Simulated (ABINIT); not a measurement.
# A GW chain in ABINIT: AlAs (F-43m), part 3 of 3

Wanted: ground state, empty states, screening and self-energy for AlAs (F-43m).

ABINIT 10.8.3.22 (patched build); LDA and many-body steps on it, plane waves. Known limits of the many-body steps: not at the basis limit; exchange with frozen shells missing; no spin-orbit coupling; coarse k mesh.

So far. Step 3 (Bands along the symmetry lines): The gap is 1.351 eV, as in the run before at this level. Step 4 (Empty states on the mesh, 4×4×4 mesh, 35 bands): On this mesh the gap is 1.351 eV.

## Step 5: Screening, 4×4×4 mesh, 31 bands, screening to 98 eV

The RPA dielectric matrix is built and inverted for each q.

This step: RPA screening on LDA, plane waves, norm-conserving pseudopotentials.

The input, run.abi:

```
acell 3*1.0 Angstrom
rprim 
  -0.000000000000 2.830400000000 2.830400000000
  2.830400000000 0.000000000000 2.830400000000
  2.830400000000 2.830400000000 0.000000000000
ntypat 2
znucl 13 33
natom 2
typat 1 2
xred 
  0.000000000000 0.000000000000 0.000000000000
  0.250000000000 0.250000000000 0.250000000000
pp_dirpath "pseudos"
pseudos "Al.upf, As.upf"
ecut 34
ngkpt 4 4 4
nshiftk 1
shiftk 0 0 0
kptopt 1
chksymbreak 0
istwfk *1
occopt 1
irdwfk 1
optdriver 3
nband 31
ecuteps 3.6
inclvkb 2
awtr 1
symchi 1
indata_prefix "in"
outdata_prefix "out"
tmpdata_prefix "tmp"
```

Started as:

```bash
$ abinit run.abi > log
```

Numbers of over 12 decimals in the logs are rounded to 6 here.

What it wrote:

```text
.Version 10.8.3.22 of ABINIT. v10.8.2 released Aug 2026.

 Symmetries : space group F-4 3 m (#216); Bravais cF (face-center cubic)
[... echo of the input left out ...]
== DATASET  1 ==================================================================
-   mpi_nproc: 1, omp_nthreads: -1 (-1 if OMP is not activated)

--- !DatasetInfo
iteration_state: {dtset: 1, }
dimensions: {natom: 2, nkpt: 8, mband: 31, nsppol: 1, nspinor: 1, nspden: 1, mpw: 2914, }
cutoff_energies: {ecut:  34.0, pawecutdg:  -1.0, }
electrons: {nelect:   1.80000000E+01, charge:   0.00000000E+00, occopt:   1.00000000E+00, tsmear:   1.00000000E-02, }

 SCREENING: Calculation of the susceptibility and dielectric matrices

 Based on a program developped by R.W. Godby, V. Olevano, G. Onida, and L. Reining.
 Incorporated in ABINIT by V. Olevano, G.-M. Rignanese, and M. Torrent.
.Using double precision arithmetic ; gwpc =  8

[... cell and pseudopotentials left out ...]
--------------------------------------------------------------------------------

 ==== K-mesh for the wavefunctions ====
 Number of points in the irreducible wedge :     8
[... list of points left out ...]
 Together with 24 symmetry operations and time-reversal symmetry
 yields    64 points in the full Brillouin Zone.

 ==== Q-mesh for the screening function ====
 Number of points in the irreducible wedge :     8
[... list of points left out ...]
 Together with 24 symmetry operations and time-reversal symmetry
 yields    64 points in the full Brillouin Zone.

 setmesh: FFT mesh size selected  =    27x   27x   27
          total number of points  =        19683

 vcoul_init : cutoff-mode = AUXILIARY_FUNCTION
 q-points for optical limit:   1
     1)      0.000010    0.000020    0.000030

- screening: taking advantage of time-reversal symmetry
- Maximum band index for partially occupied states nbvw = 9
- Remaining bands to be divided among processors   nbcw = 22
- Number of bands treated by each node ~22

 Number of electrons calculated from density =   18.0000; Expected =   18.0000
 average of density, n =  0.058817
 r_s =    1.5952
 omega_plasma =   23.3941 [eV]

 calculating chi0 at frequencies [eV] :
  1    0.000000E+00    0.000000E+00
  2    0.000000E+00    2.339413E+01

--------------------------------------------------------------------------------
  q-point number  1        q = ( 0.000000, 0.000000, 0.000000) [r.l.u.]
--------------------------------------------------------------------------------
[... chi0 elements left out ...]
 For q-point:  0.000010 0.000020 0.000030
  dielectric constant =  15.6066
  dielectric constant without local fields =  17.5315

  Average fulfillment of the sum rule on Im[epsilon] for q-point    1 :     31.46  [%]
[... wings left out ...]
  q-point number  2        q = ( 0.250000, 0.000000, 0.000000) [r.l.u.]
--------------------------------------------------------------------------------
[... chi0 elements left out ...]
  Average fulfillment of the sum rule on Im[epsilon] for q-point    2 :     45.26  [%]

 [... 6 further q-points ...]
```

Hardware: 1 MPI rank of Intel Xeon Platinum 8259CL at 2.50GHz (Skylake/Cascade Lake), shared host.

Numbers from this step:

| Quantity | Value |
| --- | --- |
| ε∞ with local fields, on this mesh, along the program's q direction | 15.61 |
| the same without local fields | 17.53 |
| plasma frequency | 23.39 eV |
| plane waves in the screening matrix | 113 |

Local fields lower ε∞ by 11 %. On a Γ-centred mesh this coarse the value itself is usually too large, while a short band sum pulls it down.

## Step 6: Self-energy, 4×4×4 mesh, 31 bands, screening to 98 eV

The self-energy is evaluated for the states that the input lists, and the levels follow from it, in one-shot runs by the linearised quasiparticle equation.

This step: G0W0 on LDA, plane waves, norm-conserving pseudopotentials.

run.abi: that of step 5 with these lines changed.

```diff
@@ -23,8 +23,17 @@
 irdwfk 1
-optdriver 3
+optdriver 4
 nband 31
+gwcalctyp 0
+ecutsigx 34
+symsigma 1
+nkptgw 2
+kptgw 
+  0.0000000000 0.0000000000 0.0000000000
+  0.5000000000 0.5000000000 0.0000000000
+bdgw 
+  7 13
+  8 11
 ecuteps 3.6
-inclvkb 2
-awtr 1
-symchi 1
+irdscr 1
+ppmodel 1
 indata_prefix "in"
```

Started as:

```bash
$ abinit run.abi > log
```

What it wrote:

```text
.Version 10.8.3.22 of ABINIT. v10.8.2 released Aug 2026.

 Symmetries : space group F-4 3 m (#216); Bravais cF (face-center cubic)
[... echo of the input left out ...]
== DATASET  1 ==================================================================
-   mpi_nproc: 1, omp_nthreads: -1 (-1 if OMP is not activated)

--- !DatasetInfo
iteration_state: {dtset: 1, }
dimensions: {natom: 2, nkpt: 8, mband: 31, nsppol: 1, nspinor: 1, nspden: 1, mpw: 2914, }
cutoff_energies: {ecut:  34.0, pawecutdg:  -1.0, }
electrons: {nelect:   1.80000000E+01, charge:   0.00000000E+00, occopt:   1.00000000E+00, tsmear:   1.00000000E-02, }

 SIGMA: Calculation of the GW corrections

 Based on a program developped by R.W. Godby, V. Olevano, G. Onida, and L. Reining.
 Incorporated in ABINIT by V. Olevano, G.-M. Rignanese, and M. Torrent.
.Using double precision arithmetic ; gwpc =  8

[... cell and pseudopotentials left out ...]
--------------------------------------------------------------------------------

 ==== K-mesh for the wavefunctions ====
 Number of points in the irreducible wedge :     8
[... list of points left out ...]
 Together with 24 symmetry operations and time-reversal symmetry
 yields    64 points in the full Brillouin Zone.

 ==== Q-mesh for screening function ====
 Number of points in the irreducible wedge :     8
[... list of points left out ...]
 Together with 24 symmetry operations and time-reversal symmetry
 yields    64 points in the full Brillouin Zone.

 vcoul_init : cutoff-mode = AUXILIARY_FUNCTION
 q-points for optical limit:   1
     1)      0.000010    0.000020    0.000030
 setmesh: FFT mesh size selected  =    40x   40x   40
          total number of points  =        64000

 Number of electrons calculated from density =   18.0000; Expected =   18.0000
 average of density, n =  0.058817
 r_s =    1.5952
 omega_plasma =   23.3941 [eV]

 === KS Band Gaps ===
  >>>> For spin  1
   Minimum direct gap =   1.8347 [eV], located at k-point      :   0.0000  0.0000  0.0000
   Fundamental gap    =   1.3509 [eV], Top of valence bands at :   0.0000  0.0000  0.0000
                                       Bottom of conduction at :   0.5000  0.5000  0.0000
 SIGMA fundamental parameters:
 PLASMON POLE MODEL  1
 number of plane-waves for SigmaX                 2891
 number of plane-waves for SigmaC and W            113
 number of plane-waves for wavefunctions          2891
 number of bands                                    31
 number of independent spin polarizations            1
 number of spinorial components                      1
 number of k-points in IBZ                           8
 number of q-points in IBZ                           8
 number of symmetry operations                      24
 number of k-points in BZ                           64
 number of q-points in BZ                           64
 number of frequencies for dSigma/dE                 9
 frequency step for dSigma/dE [eV]                0.25
 number of omega for Sigma on real axis              0
 max omega for Sigma on real axis  [eV]           0.00
 zcut for avoiding poles [eV]                     0.10

 EPSILON^-1 parameters (SCR file):
 dimension of the eps^-1 matrix on file            113
 dimension of the eps^-1 matrix used               113
 number of plane-waves for wavefunctions          2891
 number of bands                                    31
 number of q-points in IBZ                           8
 number of frequencies                               2
 number of real frequencies                          1
 number of imag frequencies                          1

 matrix elements of self-energy operator (all in [eV])

 Perturbative Calculation

--- !SelfEnergy_ee
iteration_state: {dtset: 1, }
kpoint     : [   0.000,    0.000,    0.000, ]
spin       : 1
KS_gap     :    1.835
QP_gap     :    2.868
Delta_QP_KS:    1.033
data: !SigmaeeData |
     Band     E0 <VxcDFT>   SigX SigC(E0)      Z dSigC/dE  Sig(E)    E-E0       E
        7   3.709 -12.770 -15.317   2.111   0.787  -0.271 -13.113  -0.343   3.366
        8   3.709 -12.770 -15.317   2.111   0.787  -0.271 -13.113  -0.343   3.366
        9   3.709 -12.770 -15.317   2.111   0.787  -0.271 -13.113  -0.343   3.366
       10   5.544 -11.842  -7.656  -3.316   0.794  -0.260 -11.152   0.691   6.234
       11   7.973  -9.499  -4.835  -3.812   0.788  -0.269  -8.828   0.671   8.644
       12   7.973  -9.499  -4.835  -3.812   0.788  -0.269  -8.828   0.671   8.644
       13   7.973  -9.499  -4.835  -3.812   0.788  -0.269  -8.828   0.671   8.644

--- !SelfEnergy_ee
iteration_state: {dtset: 1, }
kpoint     : [   0.500,    0.500,    0.000, ]
spin       : 1
KS_gap     :    3.523
QP_gap     :    4.498
Delta_QP_KS:    0.974
data: !SigmaeeData |
     Band     E0 <VxcDFT>   SigX SigC(E0)      Z dSigC/dE  Sig(E)    E-E0       E
        8   1.536 -11.442 -14.619   2.548   0.773  -0.294 -11.928  -0.486   1.050
        9   1.536 -11.442 -14.619   2.548   0.773  -0.294 -11.928  -0.486   1.050
       10   5.060  -8.534  -4.576  -3.350   0.802  -0.246  -8.046   0.488   5.548
       11   5.922  -9.156  -5.076  -3.308   0.800  -0.250  -8.538   0.618   6.540

== END DATASET(S) ==============================================================
================================================================================

 -outvars: echo values of variables after computation  --------
           etotal      0.0000000000E+00
            nband          31
             nkpt           8
          spgroup         216
 [... the other variables as echoed above ...]

 Calculation completed.
```

Hardware: 1 MPI rank.

This step gave:

| Quantity | Value |
| --- | --- |
| G0W0 gap on the points computed | 2.182 eV |
| starting gap on the mesh | 1.351 eV |
| k of the valence top | 0, 0, 0 |
| k of the conduction bottom | 0.5, 0.5, 0 |
| Z at the valence top | 0.787 |
| Z at the conduction bottom | 0.802 |
| least direct G0W0 gap on the computed points | 2.868 eV |

The gap on the mesh goes from 1.35 eV to 2.18 eV, a correction of +0.83 eV.

Limits: finite bands, cutoff and mesh; exchange with frozen shells missing; no spin-orbit coupling; coarse k mesh. v1 is the top filled band, c1 the lowest empty one. Levels before and after the correction, in eV, zero at the valence-band top of each column:

|  | conduction bottom | valence top |
| --- | --- | --- |
| Kohn-Sham | 1.35 | 0.00 |
| G0W0 | 2.18 | 0.00 |

|  | level | energy (eV) |
| --- | --- | --- |
| Kohn-Sham | Γ v3-v1 | 0.000 |
| Kohn-Sham | Γ c1 | 1.835 |
| Kohn-Sham | Γ c2-c4 | 4.264 |
| Kohn-Sham | (0.5 0.5 0) v2-v1 | -2.173 |
| Kohn-Sham | (0.5 0.5 0) c1 | 1.351 |
| Kohn-Sham | (0.5 0.5 0) c2 | 2.213 |
| G0W0 | Γ v3-v1 | 0.000 |
| G0W0 | Γ c1 | 2.868 |
| G0W0 | Γ c2-c4 | 5.278 |
| G0W0 | (0.5 0.5 0) v2-v1 | -2.316 |
| G0W0 | (0.5 0.5 0) c1 | 2.182 |
| G0W0 | (0.5 0.5 0) c2 | 3.174 |

## Step 8: Results

* LDA gap: 1.35 eV, indirect
* G0W0 gap on the mesh: 2.18 eV
* GW settings: 4×4×4 mesh, 31 bands, screening to 98 eV, Godby-Needs plasmon pole
* known limits: not at the basis limit; exchange with frozen shells missing; no spin-orbit coupling; coarse k mesh

G0W0 moves the gap on the mesh from 1.35 eV to 2.18 eV (+0.83 eV), with Z of 0.79 and 0.80 at the edges. Local fields lower the RPA ε∞ on this mesh from 17.53 to 15.61; a Γ-centred mesh this coarse tends to raise both, most where the direct gap is narrow, while a short band sum lowers them. Only 2 of the mesh's irreducible points were corrected, so a valley elsewhere could overtake. Against experiment, by G0W0@LDA: the direct gap of 2.87 eV lies −0.15 eV from the measured 3.018 eV (direct, 300 K, quoted 2023). An exciton line or allowed optical edge lies below the quasiparticle gap by the binding energy; a forbidden edge can push the onset above it. The calculation has static nuclei and no excitons; a measured gap holds zero-point and thermal motion, which mostly lowers it. Bands and cutoff are finite, so the gap is not at the basis limit. The miss can reach some tenths of an eV and take either sign; the mesh is an error of its own. In the G0W0 run levels were corrected at 2 k points alone, so a gap called «on the mesh» is the least over those, and an edge elsewhere would be missed. The 4×4×4 mesh is coarse for this cell, which bears on the long-range parts of exchange and screening. The norm-conserving file of at least one element keeps a d shell over frozen s and p shells of the same row. Exchange with those shells is missing from the self-energy, an error of 0.3 to 0.9 eV in cases checked, whose sign depends on which edge lies on those atoms. The many-body steps are scalar-relativistic: spin-orbit coupling is not in them.

[Paths, hosts, dates, memory and timing lines, banners, echoed tables and standing remarks are left out of the program output.]

[Logs are printed without paths, hosts, clocks, repeated set-up lines and the standing remarks that a program may print on its own settings, such as how far it seeks lower states.]

[Runs of the session that timed out or met a known fault of the program may be left out.]

[Hosts, paths, dates, database ids (printed as entryN), source tags and the programs' standing remarks are cut or masked in the printed files.]

[G0W0 gaps are taken among the corrected bands and points alone; a level outside them can change the order at an edge.]

[Where the unnamed code stands beside ABINIT at settings called matched, ABINIT's density can come from a denser mesh and the files from another edition; pairs whose starting gaps differed by over 0.03 eV were left out, so agreement reads better than it is.]
